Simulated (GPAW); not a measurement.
# CaO (Lime): what the settings do to the optical spectrum, part 2 of 2

How far do the settings move the optical read-outs of CaO (Lime)?

GPAW 26.7.0; DFT, PBE, plane-wave PAW (GPAW data sets), scalar-relativistic, RPA, optical limit.

So far. Step 6 (Scissors of 1.2 eV): ε∞ goes from 3.62 to 3.31 and the main peak goes from 9.46 to 10.7 eV, at about the same cost with the bands' step included (this step alone took 7.5 s, against 7.4 s).

## (7) Scissors of 1.6 eV (continued)

The runs together. The Im ε by photon energy; read off at these points:

```
photon energy (eV)  base run  scissors of 1.6 eV
               0.0         0                   0
               0.5   0.00640             0.00336
               1.0    0.0133             0.00686
               1.5    0.0214              0.0107
               2.0    0.0318              0.0151
               2.5    0.0464              0.0203
               3.0    0.0705              0.0269
               3.5     0.122              0.0357
               4.0     0.385              0.0485
               4.5      1.26              0.0694
               5.0      1.97               0.112
               5.5      2.40               0.279
               6.0      2.78                1.08
               6.5      2.99                1.57
               7.0      2.91                2.17
               7.5      3.42                2.73
               8.0      4.50                2.93
               8.5      5.05                2.90
               9.0      4.62                3.39
               9.5      6.15                4.10
              10.0      3.99                4.88
              10.5      2.67                4.56
              11.0      1.59                6.11
              11.5     0.669                4.43
              12.0     0.585                2.83
              12.5     0.376                1.77
              13.0     0.507               0.778
              13.5     0.343               0.596
```

ε∞ goes from 3.62 to 3.23 and the main peak goes from 9.46 to 11.1 eV, at about the same cost with the bands' step included (this step alone took 7.4 s, against 7.4 s).

## (8) Scissors of 2 eV

The input, df.py:

```python
from gpaw.response.df import DielectricFunction

df = DielectricFunction('full.gpw', frequencies={'type': 'nonlinear', 'domega0': 0.03, 'omega2': 8},
                        ecut=50,
                        eta=0.15,
                        nbands=31,
                        eshift=2.0,
                        txt='df.txt')
for direction in ['x']:
    df.get_dielectric_function(xc='RPA', direction=direction, filename=f'df_{direction}.csv')
```

On the command line:

```sh
> OMP_NUM_THREADS=1 python df.py
```

Numbers of over 12 decimals in the logs are rounded to 6 here.

What it wrote:

```text
Using integrator: PointIntegrator
NonLinearFrequencyDescriptor(from 0.000 to 84.484 eV, 525 points)
Nonperiodic BCs:  [False False False]
Using integrator: PointIntegrator
NonLinearFrequencyDescriptor(from 0.000 to 84.484 eV, 525 points)
Nonperiodic BCs:  [False False False]

Calculating chi0 body with:
    Ground state adapter containing:
    Number of spins: 1
    Number of kpoints: 1728
    Number of irreducible kpoints: 72
    Number of completely occupied states: 8
    Number of partially occupied states: 8

    Linear response parametrization:
    q_c: [0.0, 0.0, 0.0]
[...]
Calculating chi0 optical extensions with:
    Ground state adapter containing:
    Number of spins: 1
    Number of kpoints: 1728
    Number of irreducible kpoints: 72
    Number of completely occupied states: 8
    Number of partially occupied states: 8

    Linear response parametrization:
    Number of frequency points: 525
    Planewave cutoff: 50.0
    Number of bands: 31
    Number of planewaves: 15
    Broadening (eta): 0.15
Integrating chi0 head and wings.

Symmetries of q_c:
    Direct symmetries (Uq -> q): 48
    Indirect symmetries (TUq -> q): 0
In total 48 allowed symmetries.

72 groups of equivalent kpoints. 95.833333% reduction.

Integral kind: spectral function wings
```

Elapsed: 7.5 s, on 1 thread of Arm Neoverse V1, shared host; peak memory 0.2 GiB.

This step gave:

| Property | Result |
| --- | --- |
| electronic dielectric constant ε∞, mean over x, y and z (by symmetry where fewer were run) | 3.150 |
| main peak of Im epsilon, first axis | 11.46 eV |

The runs together. Table of Im ε by photon energy; read off at these points:

```
photon energy (eV)  base run  scissors of 2 eV
               0.0         0                 0
               0.5   0.00640           0.00293
               1.0    0.0133           0.00597
               1.5    0.0214           0.00926
               2.0    0.0318            0.0130
               2.5    0.0464            0.0173
               3.0    0.0705            0.0226
               3.5     0.122            0.0295
               4.0     0.385            0.0388
               4.5      1.26            0.0527
               5.0      1.97            0.0761
               5.5      2.40             0.127
               6.0      2.78             0.392
               6.5      2.99              1.28
               7.0      2.91              1.98
               7.5      3.42              2.41
               8.0      4.50              2.79
               8.5      5.05              3.00
               9.0      4.62              2.92
               9.5      6.15              3.43
              10.0      3.99              4.52
              10.5      2.67              5.05
              11.0      1.59              4.64
              11.5     0.669              6.15
              12.0     0.585              4.00
              12.5     0.376              2.67
              13.0     0.507              1.60
              13.5     0.343             0.674
```

ε∞ goes from 3.62 to 3.15 and the main peak goes from 9.46 to 11.5 eV, at about the same cost with the bands' step included (this step alone took 7.5 s, against 7.4 s).

## (9) The ladder

Times include the step that made the bands; memory is that of the last step alone.

Times are for 1 thread of Arm Neoverse V1, shared host. The series side by side:

```
no.                       run  electronic dielectric constant ε∞, mean over x, y and z (by symmetry where fewer were run)  main peak of Im epsilon, first axis (eV)  time  memory (GiB)
  1  dielectric function, RPA                                                                                       3.619                                     9.455  50 s           0.2
  2        scissors of 0.4 eV                                                                                       3.507                                     9.855  50 s           0.2
  3        scissors of 0.8 eV                                                                                       3.405                                     10.26  50 s           0.2
  4        scissors of 1.2 eV                                                                                       3.312                                     10.66  50 s           0.2
  5        scissors of 1.6 eV                                                                                       3.227                                     11.05  50 s           0.2
  6          scissors of 2 eV                                                                                       3.150                                     11.46  50 s           0.2
```

## (10) Summary of results

| Quantity | Value |
| --- | --- |
| electronic dielectric constant ε∞, mean over x, y and z (by symmetry where fewer were run) (RPA) | 3.62 |
| main peak of Im epsilon, first axis | 9.46 eV |

In words: ε∞ moves most in “scissors of 2 eV” (-13 %), “scissors of 1.6 eV” (-11 %) and “scissors of 1.2 eV” (-8 %). On the mesh the gap is 3.69 eV and the least direct gap 4.07 eV, so on this mesh the band edges lie at different points. Across the runs of step 9 the electronic dielectric constant ε∞, mean over x, y and z (by symmetry where fewer were run) runs from 3.15 (scissors of 2 eV) to 3.62 (dielectric function, RPA). Excitons and phonon-assisted transitions are missing; PBE gaps are as a rule too small, which pulls the onset down and ε∞ up. The sum runs over mesh points, so small or evenly spaced maxima can still be ripples of the mesh. In this version of GPAW the matrix elements of the optical limit are incomplete, which can lower ε − 1 by up to a tenth where first-row anions or d states rule, and shift it by more in d metals.

[Machine, clock and banner lines and Python warnings are left out of the logs.]

[Logs are printed without paths, hosts, clocks, repeated set-up lines and the standing remarks that a program may print on its own settings, such as how far it seeks lower states.]

[Hosts, paths, dates, database ids (printed as entryN), source tags and the programs' standing remarks are cut or masked in the printed files.]
